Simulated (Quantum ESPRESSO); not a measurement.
# Collinear magnetic orders of VPt3 with Quantum ESPRESSO

Does VPt3 prefer parallel or opposed moments, or none?

Calculated with Quantum ESPRESSO 7.5; PBE; plane waves with GBRV 1.5 PBE potentials, no spin-orbit coupling.

**1. The starting structure**

Symmetry: Pm-3m, No. 221, cubic system. Conventional cell: a = 3.870 Å, b = 3.870 Å, c = 3.870 Å, α = 90.00°, β = 90.00°, γ = 90.00°. Nearest to V lie 12 Pt at 2.74 Å. Pt has 4 V at 2.74 Å and 8 Pt at 2.74 Å nearest. Farther neighbours are not listed.

The cell comes from the Crystallography Open Database.

**2. Run 1 (ferro ++++)**

The signs are those of the starting moments on the seeded atoms, the atoms that are given a moment.

ASE passes magmoms on as starting_magnetization. pw.x reads values of 1 or more as Bohr magnetons; where all are smaller, it reads them as fractions of the valence charge.

Contents of pw.py:

```python
from ase import Atoms
from ase.calculators.espresso import Espresso, EspressoProfile

atoms = Atoms(['V', 'Pt', 'Pt', 'Pt'],
    cell=[[3.87, 0.0, 0.0],
         [0.0, 3.87, 0.0],
         [0.0, 0.0, 3.87]],
    scaled_positions=[[0.0, 0.0, 0.0],
         [0.0, 0.5, 0.5],
         [0.5, 0.0, 0.5],
         [0.5, 0.5, 0.0]],
    pbc=True,
    magmoms=[1.5, 0.6, 0.6, 0.6])
input_data = {
    'control': {'calculation': 'scf', 'prefix': 'pwscf', 'outdir': './tmp', 'disk_io': 'nowf'},
    'system': {'ecutwfc': 40.0, 'ecutrho': 280.0, 'nbnd': 42, 'occupations': 'smearing', 'smearing': 'fd', 'degauss': 0.00367493, 'nspin': 2},
    'electrons': {'conv_thr': 8e-09, 'electron_maxstep': 150, 'mixing_beta': 0.3},
}
atoms.calc = Espresso(
    profile=EspressoProfile(command='mpirun -n 2 pw.x -nk 2', pseudo_dir='pseudo'),
    pseudopotentials={'V': 'v_pbe_v1.4.uspp.F.UPF', 'Pt': 'pt_pbe_v1.4.uspp.F.UPF'},
    input_data=input_data,
    kpts=(8, 8, 8),
    koffset=(0, 0, 0))
atoms.get_potential_energy()
energy = atoms.calc.results['free_energy']
print(f'free energy: {energy:.6f} eV')
print('site moments (muB):', atoms.get_magnetic_moments().round(3))
```

Command:

```console
OMP_NUM_THREADS=1 python3 pw.py > pw.log
```

What it wrote:

```text
free energy: -10575.536041 eV
site moments (muB): [ 1.425 -0.089 -0.089 -0.089]

--- espresso.pwo ---
Program PWSCF v.7.5 starts

Warning: card &CELL ignored
Warning: card &FCP ignored
Warning: card &RISM ignored

     Message from routine setup:
     using ibrav=0 with symmetry is DISCOURAGED, use correct ibrav instead

     K-points division:     npool     =       2
     Subspace diagonalization in iterative solution of the eigenvalue problem:

     G-vector sticks info
     --------------------
     sticks:   dense  smooth     PW     G-vecs:    dense   smooth      PW
     Sum        1201     673    213                31103    13301    2325

     Using Slab Decomposition

     bravais-lattice index     =            0
     lattice parameter (alat)  =       7.3132  a.u.
     unit-cell volume          =     391.1375 (a.u.)^3
     number of atoms/cell      =            4
     number of atomic types    =            2
     number of electrons       =        61.00
     number of Kohn-Sham states=           42
     kinetic-energy cutoff     =      40.0000  Ry
     charge density cutoff     =     280.0000  Ry
     scf convergence threshold =      8.0E-09
     mixing beta               =       0.3000
     number of iterations used =            8  plain     mixing
     Exchange-correlation=  SLA  PW   PBX  PBC
                           (   1   4   3   4   0   0   0)

     celldm(1)=   7.313240  celldm(2)=   0.000000  celldm(3)=   0.000000
     celldm(4)=   0.000000  celldm(5)=   0.000000  celldm(6)=   0.000000

     crystal axes: (cart. coord. in units of alat)
               a(1) = (   1.000000   0.000000   0.000000 )
               a(2) = (   0.000000   1.000000   0.000000 )
               a(3) = (   0.000000   0.000000   1.000000 )

     reciprocal axes: (cart. coord. in units 2 pi/alat)
               b(1) = (  1.000000  0.000000  0.000000 )
               b(2) = (  0.000000  1.000000  0.000000 )
               b(3) = (  0.000000  0.000000  1.000000 )

     PseudoPot. # 1 for V  read from file:
     v_pbe_v1.4.uspp.F.UPF
     Pseudo is Ultrasoft + core correction, Zval = 13.0
     Generated by new atomic code, or converted to UPF format
     Using radial grid of  853 points,  6 beta functions with:
                l(1) =   0
                l(2) =   0
                l(3) =   1
                l(4) =   1
                l(5) =   2
                l(6) =   2
     Q(r) pseudized with  8 coefficients,  rinner =    1.100   1.100   1.100
                                                       1.100   1.100

     PseudoPot. # 2 for Pt read from file:
     pt_pbe_v1.4.uspp.F.UPF
     Pseudo is Ultrasoft + core correction, Zval = 16.0
     Generated by new atomic code, or converted to UPF format
     Using radial grid of  985 points,  6 beta functions with:
                l(1) =   0
                l(2) =   0
                l(3) =   1
                l(4) =   1
                l(5) =   2
                l(6) =   2
     Q(r) pseudized with  8 coefficients,  rinner =    1.300   1.300   1.300
                                                       1.300   1.300

     atomic species   valence    mass     pseudopotential
     V                13.00    50.94150     V ( 1.00)
     Pt               16.00   195.08400     Pt( 1.00)

     Starting magnetic structure
     atomic species   magnetization
     V               0.115
     Pt              0.037

     48 Sym. Ops., with inversion, found

   Cartesian axes

     site n.     atom                  positions (alat units)
         1        V      tau(   1) = (   0.0000000   0.0000000   0.0000000  )
         2        Pt     tau(   2) = (   0.0000000   0.5000000   0.5000000  )
         3        Pt     tau(   3) = (   0.5000000   0.0000000   0.5000000  )
         4        Pt     tau(   4) = (   0.5000000   0.5000000   0.0000000  )

     number of k points=    35  Fermi-Dirac smearing, width (Ry)=  0.0037
                       cart. coord. in units 2pi/alat
        k(    1) = (   0.0000000   0.0000000   0.0000000), wk =   0.0019531
        k(    2) = (   0.0000000   0.0000000   0.1250000), wk =   0.0117188
        k(    3) = (   0.0000000   0.0000000   0.2500000), wk =   0.0117188
        k(    4) = (   0.0000000   0.0000000   0.3750000), wk =   0.0117188
        k(    5) = (   0.0000000   0.0000000  -0.5000000), wk =   0.0058594
        [... 30 further k-points ...]

     Dense  grid:    31103 G-vectors     FFT dimensions: (  40,  40,  40)

     Smooth grid:    13301 G-vectors     FFT dimensions: (  30,  30,  30)

     Generating pointlists ...
     new r_m :   0.2917 (alat units)  2.1331 (a.u.) for type    1
     new r_m :   0.2917 (alat units)  2.1331 (a.u.) for type    2

     Initial potential from superposition of free atoms

     starting charge      59.4987, renormalised to      61.0000

     negative rho (up, down):  2.841E-01 2.636E-01
     Starting wfcs are   46 randomized atomic wfcs

     Self-consistent Calculation

     iteration #  1     ecut=    40.00 Ry     beta= 0.30
     Davidson diagonalization with overlap
     ethr =  1.00E-02,  avg # of iterations =  3.9

     negative rho (up, down):  2.674E-01 2.523E-01

     total energy              =    -775.32850243 Ry
     estimated scf accuracy    <       6.80301880 Ry

     total magnetization       =     1.34 Bohr mag/cell
     absolute magnetization    =     1.38 Bohr mag/cell

     iteration #  2     ecut=    40.00 Ry     beta= 0.30
     Davidson diagonalization with overlap
     ethr =  1.00E-02,  avg # of iterations =  2.1

     negative rho (up, down):  2.667E-01 2.536E-01

     total energy              =    -777.15701222 Ry
     estimated scf accuracy    <       7.09857232 Ry

     total magnetization       =     0.15 Bohr mag/cell
     absolute magnetization    =     0.16 Bohr mag/cell

     iteration #  3     ecut=    40.00 Ry     beta= 0.30
     Davidson diagonalization with overlap
     ethr =  1.00E-02,  avg # of iterations =  1.2

     negative rho (up, down):  2.565E-01 2.511E-01

     total energy              =    -776.50012996 Ry
     estimated scf accuracy    <       1.38518168 Ry

     total magnetization       =     0.84 Bohr mag/cell
     absolute magnetization    =     0.86 Bohr mag/cell

     [... further iterations left out ...]

     iteration # 16     ecut=    40.00 Ry     beta= 0.30
     Davidson diagonalization with overlap
     ethr =  3.09E-08,  avg # of iterations =  1.8

     negative rho (up, down):  2.513E-01 2.537E-01

     total energy              =    -777.28762317 Ry
     estimated scf accuracy    <       0.00010350 Ry

     total magnetization       =     1.28 Bohr mag/cell
     absolute magnetization    =     1.86 Bohr mag/cell

     iteration # 17     ecut=    40.00 Ry     beta= 0.30
     Davidson diagonalization with overlap
     ethr =  3.09E-08,  avg # of iterations =  2.0

     negative rho (up, down):  2.513E-01 2.537E-01

     total energy              =    -777.28762992 Ry
     estimated scf accuracy    <       0.00000066 Ry

     total magnetization       =     1.28 Bohr mag/cell
     absolute magnetization    =     1.86 Bohr mag/cell

     iteration # 18     ecut=    40.00 Ry     beta= 0.30
     Davidson diagonalization with overlap
     ethr =  1.08E-09,  avg # of iterations =  2.0

     negative rho (up, down):  2.513E-01 2.537E-01

     total energy              =    -777.28763015 Ry
     estimated scf accuracy    <       0.00000016 Ry

     total magnetization       =     1.28 Bohr mag/cell
     absolute magnetization    =     1.86 Bohr mag/cell

     iteration # 19     ecut=    40.00 Ry     beta= 0.30
     Davidson diagonalization with overlap
     ethr =  2.64E-10,  avg # of iterations =  2.0

     negative rho (up, down):  2.513E-01 2.537E-01

     Magnetic moment per site  (integrated on atomic sphere of radius R)
     atom   1 (R=0.292)  charge= 11.4425  magn=  1.4251
     atom   2 (R=0.292)  charge= 14.0170  magn= -0.0893
     atom   3 (R=0.292)  charge= 14.0170  magn= -0.0893
     atom   4 (R=0.292)  charge= 14.0170  magn= -0.0893

     End of self-consistent calculation

     [... lines left out ...]
     the Fermi energy is    22.0454 ev

!    total energy              =    -777.28763031 Ry
     estimated scf accuracy    <          7.6E-09 Ry
     smearing contrib. (-TS)   =      -0.00259626 Ry
     internal energy E=F+TS    =    -777.28503405 Ry

     The total energy is F=E-TS. E is the sum of the following terms:
     one-electron contribution =    -103.53697684 Ry
     hartree contribution      =     102.07282841 Ry
     xc contribution           =    -190.54163563 Ry
     ewald contribution        =    -585.27925000 Ry

     total magnetization       =     1.28 Bohr mag/cell
     absolute magnetization    =     1.87 Bohr mag/cell

     convergence has been achieved in  19 iterations

=------------------------------------------------------------------------------=
   JOB DONE.
=------------------------------------------------------------------------------=
```

Elapsed: 43 s, on 2 MPI ranks of Intel Xeon Platinum 8559C (Emerald Rapids), shared host; peak memory 0.39 GiB; 85 s of CPU time.

Spin moment in the atom's sphere by atom:

```csv
atom,spin moment in the atom's sphere (μB)
V1,1.43
Pt2,-0.09
Pt3,-0.09
Pt4,-0.09
```

This step gave:

```yaml
smearing_term_ts: 0.03532 eV
magnetization: 1.277 μB
absolute_magnetization: 1.866 μB
final_state: ferromagnetic
```

The typed signs were not kept.

**3. Start 2: antiferro q=(0,1/2,1/2) +−+−+−+−**

This order needs a doubled cell of 8 atoms. The wavevector q is in fractions of the reciprocal vectors of the crystal's primitive cell, as the cells of these inputs are built from it; moments change sign between cells as cos(2π q·R).

Contents of pw.py:

```python
from ase import Atoms
from ase.calculators.espresso import Espresso, EspressoProfile

atoms = Atoms(['V', 'V', 'Pt', 'Pt', 'Pt', 'Pt', 'Pt', 'Pt'],
    cell=[[3.87, 0.0, 0.0],
         [0.0, 7.74, 0.0],
         [0.0, 3.87, 3.87]],
    scaled_positions=[[0.0, 0.0, 0.0],
         [0.0, 0.5, 0.0],
         [0.0, 0.0, 0.5],
         [0.0, 0.5, 0.5],
         [0.5, 0.75, 0.5],
         [0.5, 0.25, 0.5],
         [0.5, 0.25, 0.0],
         [0.5, 0.75, 0.0]],
    pbc=True,
    magmoms=[1.5, -1.5, 0.6, -0.6, 0.6, -0.6, 0.6, -0.6])
input_data = {
    'control': {'calculation': 'scf', 'prefix': 'pwscf', 'outdir': './tmp', 'disk_io': 'nowf'},
    'system': {'ecutwfc': 40.0, 'ecutrho': 280.0, 'nbnd': 76, 'occupations': 'smearing', 'smearing': 'fd', 'degauss': 0.00367493, 'nspin': 2},
    'electrons': {'conv_thr': 1.6e-08, 'electron_maxstep': 150, 'mixing_beta': 0.3},
}
atoms.calc = Espresso(
    profile=EspressoProfile(command='mpirun -n 2 pw.x -nk 2', pseudo_dir='pseudo'),
    pseudopotentials={'V': 'v_pbe_v1.4.uspp.F.UPF', 'Pt': 'pt_pbe_v1.4.uspp.F.UPF'},
    input_data=input_data,
    kpts=(8, 4, 8),
    koffset=(0, 0, 0))
atoms.get_potential_energy()
energy = atoms.calc.results['free_energy']
print(f'free energy: {energy:.6f} eV')
print('site moments (muB):', atoms.get_magnetic_moments().round(3))
```

Command:

```console
OMP_NUM_THREADS=1 python3 pw.py > pw.log
```

What it wrote:

```text
[banner, memory and clock lines left out]
free energy: -21150.804633 eV
site moments (muB): [ 1.076 -1.082  0.     0.     0.     0.     0.     0.   ]

--- espresso.pwo ---
Program PWSCF v.7.5 starts

Warning: card &CELL ignored
Warning: card &FCP ignored
Warning: card &RISM ignored

     Message from routine setup:
     using ibrav=0 with symmetry is DISCOURAGED, use correct ibrav instead

     bravais-lattice index     =            0
     lattice parameter (alat)  =       7.3132  a.u.
     unit-cell volume          =     782.2751 (a.u.)^3
     number of atoms/cell      =            8
     number of atomic types    =            4
     number of electrons       =       122.00
     number of Kohn-Sham states=           76
     kinetic-energy cutoff     =      40.0000  Ry
     charge density cutoff     =     280.0000  Ry
     scf convergence threshold =      1.6E-08
     mixing beta               =       0.3000
     number of iterations used =            8  plain     mixing
     Exchange-correlation=  SLA  PW   PBX  PBC
                           (   1   4   3   4   0   0   0)

     celldm(1)=   7.313240  celldm(2)=   0.000000  celldm(3)=   0.000000
     celldm(4)=   0.000000  celldm(5)=   0.000000  celldm(6)=   0.000000

     crystal axes: (cart. coord. in units of alat)
               a(1) = (   1.000000   0.000000   0.000000 )
               a(2) = (   0.000000   2.000000   0.000000 )
               a(3) = (   0.000000   1.000000   1.000000 )

     reciprocal axes: (cart. coord. in units 2 pi/alat)
               b(1) = (  1.000000  0.000000  0.000000 )
               b(2) = (  0.000000  0.500000 -0.500000 )
               b(3) = (  0.000000  0.000000  1.000000 )

     PseudoPot. # 1 for V  read from file:
     v_pbe_v1.4.uspp.F.UPF
     Pseudo is Ultrasoft + core correction, Zval = 13.0

     PseudoPot. # 2 for V  read from file:
     v_pbe_v1.4.uspp.F.UPF
     Pseudo is Ultrasoft + core correction, Zval = 13.0

     PseudoPot. # 3 for Pt read from file:
     pt_pbe_v1.4.uspp.F.UPF
     Pseudo is Ultrasoft + core correction, Zval = 16.0

     PseudoPot. # 4 for Pt read from file:
     pt_pbe_v1.4.uspp.F.UPF
     Pseudo is Ultrasoft + core correction, Zval = 16.0

     atomic species   valence    mass     pseudopotential
     V                13.00    50.94150     V ( 1.00)
     V1               13.00    50.94150     V ( 1.00)
     Pt               16.00   195.08400     Pt( 1.00)
     Pt1              16.00   195.08400     Pt( 1.00)

     Starting magnetic structure
     atomic species   magnetization
     V               0.115
     V1             -0.115
     Pt              0.037
     Pt1            -0.037

      4 Sym. Ops. (no inversion) found

   Cartesian axes

     site n.     atom                  positions (alat units)
         1        V      tau(   1) = (   0.0000000   0.0000000   0.0000000  )
         2        V1     tau(   2) = (   0.0000000   1.0000000   0.0000000  )
         3        Pt     tau(   3) = (   0.0000000   0.5000000   0.5000000  )
         4        Pt1    tau(   4) = (   0.0000000   1.5000000   0.5000000  )
         5        Pt     tau(   5) = (   0.5000000   2.0000000   0.5000000  )
         6        Pt1    tau(   6) = (   0.5000000   1.0000000   0.5000000  )
         7        Pt     tau(   7) = (   0.5000000   0.5000000   0.0000000  )
         8        Pt1    tau(   8) = (   0.5000000   1.5000000   0.0000000  )

     number of k points=    65  Fermi-Dirac smearing, width (Ry)=  0.0037
                       cart. coord. in units 2pi/alat
        k(    1) = (   0.0000000   0.0000000   0.0000000), wk =   0.0039062
        k(    2) = (   0.0000000   0.0000000   0.1250000), wk =   0.0156250
        k(    3) = (   0.0000000   0.0000000   0.2500000), wk =   0.0156250
        k(    4) = (   0.0000000   0.0000000   0.3750000), wk =   0.0156250
        k(    5) = (   0.0000000   0.0000000  -0.5000000), wk =   0.0039062
        [... 60 further k-points ...]

     Dense  grid:    61991 G-vectors     FFT dimensions: (  40,  80,  60)

     Smooth grid:    26749 G-vectors     FFT dimensions: (  30,  60,  45)

     Generating pointlists ...
     new r_m :   0.2917 (alat units)  2.1331 (a.u.) for type    1
     new r_m :   0.2917 (alat units)  2.1331 (a.u.) for type    2
     new r_m :   0.2917 (alat units)  2.1331 (a.u.) for type    3
     new r_m :   0.2917 (alat units)  2.1331 (a.u.) for type    4

     Initial potential from superposition of free atoms

     starting charge     118.9975, renormalised to     122.0000

     negative rho (up, down):  5.627E-01 5.627E-01
     Starting wfcs are   92 randomized atomic wfcs

     Self-consistent Calculation

     iteration #  1     ecut=    40.00 Ry     beta= 0.30
     Davidson diagonalization with overlap
     ethr =  1.00E-02,  avg # of iterations =  2.2

     negative rho (up, down):  5.346E-01 5.346E-01

     total energy              =   -1550.58669988 Ry
     estimated scf accuracy    <      13.73296002 Ry

     total magnetization       =     0.00 Bohr mag/cell
     absolute magnetization    =     3.24 Bohr mag/cell

     iteration #  2     ecut=    40.00 Ry     beta= 0.30
     Davidson diagonalization with overlap
     ethr =  1.00E-02,  avg # of iterations =  2.2

     negative rho (up, down):  5.351E-01 5.351E-01

     total energy              =   -1554.37696563 Ry
     estimated scf accuracy    <      14.30503181 Ry

     total magnetization       =    -0.00 Bohr mag/cell
     absolute magnetization    =     0.42 Bohr mag/cell

     [... further iterations left out ...]

     iteration # 25     ecut=    40.00 Ry     beta= 0.30
     Davidson diagonalization with overlap
     ethr =  5.30E-11,  avg # of iterations =  2.0

     negative rho (up, down):  5.211E-01 5.211E-01

     total energy              =   -1554.55560343 Ry
     estimated scf accuracy    <       0.00000004 Ry

     total magnetization       =    -0.01 Bohr mag/cell
     absolute magnetization    =     2.51 Bohr mag/cell

     iteration # 26     ecut=    40.00 Ry     beta= 0.30
     Davidson diagonalization with overlap
     ethr =  3.13E-11,  avg # of iterations =  2.1

     negative rho (up, down):  5.211E-01 5.211E-01

     Magnetic moment per site  (integrated on atomic sphere of radius R)
     atom   1 (R=0.292)  charge= 11.4357  magn=  1.0756
     atom   2 (R=0.292)  charge= 11.4359  magn= -1.0824
     atom   3 (R=0.292)  charge= 14.0161  magn=  0.0001
     atom   4 (R=0.292)  charge= 14.0161  magn=  0.0001
     atom   5 (R=0.292)  charge= 14.0195  magn=  0.0002
     atom   6 (R=0.292)  charge= 14.0195  magn=  0.0002
     atom   7 (R=0.292)  charge= 14.0196  magn=  0.0002
     atom   8 (R=0.292)  charge= 14.0195  magn=  0.0002

     End of self-consistent calculation

     Number of k-points >= 100: set verbosity='high' to print the bands.

     the Fermi energy is    22.1164 ev

!    total energy              =   -1554.55560347 Ry
     estimated scf accuracy    <       0.00000001 Ry
     smearing contrib. (-TS)   =      -0.00696836 Ry
     internal energy E=F+TS    =   -1554.54863511 Ry

     The total energy is F=E-TS. E is the sum of the following terms:
     one-electron contribution =    -207.03262509 Ry
     hartree contribution      =     204.08644615 Ry
     xc contribution           =    -381.04395617 Ry
     ewald contribution        =   -1170.55849999 Ry

     total magnetization       =    -0.01 Bohr mag/cell
     absolute magnetization    =     2.51 Bohr mag/cell

     convergence has been achieved in  26 iterations
```

Elapsed: 9.2 min, on 2 MPI ranks; peak memory 1 GiB.

Spin moment in the atom's sphere by atom:

```csv
atom,spin moment in the atom's sphere (μB)
V1,1.08
V2,-1.08
Pt3,0.00
Pt4,0.00
Pt5,0.00
Pt6,0.00
Pt7,0.00
Pt8,0.00
```

Read from the output:

```
smearing term TS       : 0.09481 eV
magnetization          : -0.006 μB
absolute magnetization : 2.512 μB
final state            : antiferromagnetic
```

The typed signs were not kept.

(Continued in part 2 of 2.)

[Logs and program files are shortened in this print: banners, set-up blocks, solver, clock and traceback lines can be left out without a mark of their own.]

[Logs are printed without paths, hosts, clocks, repeated set-up lines and the standing remarks that a program may print on its own settings, such as how far it seeks lower states.]

[Hosts, paths, dates, database ids (printed as entryN), source tags and the programs' standing remarks are cut or masked in the printed files.]

[Where a cell is said to come from a database of computed structures, the database is the Materials Project.]
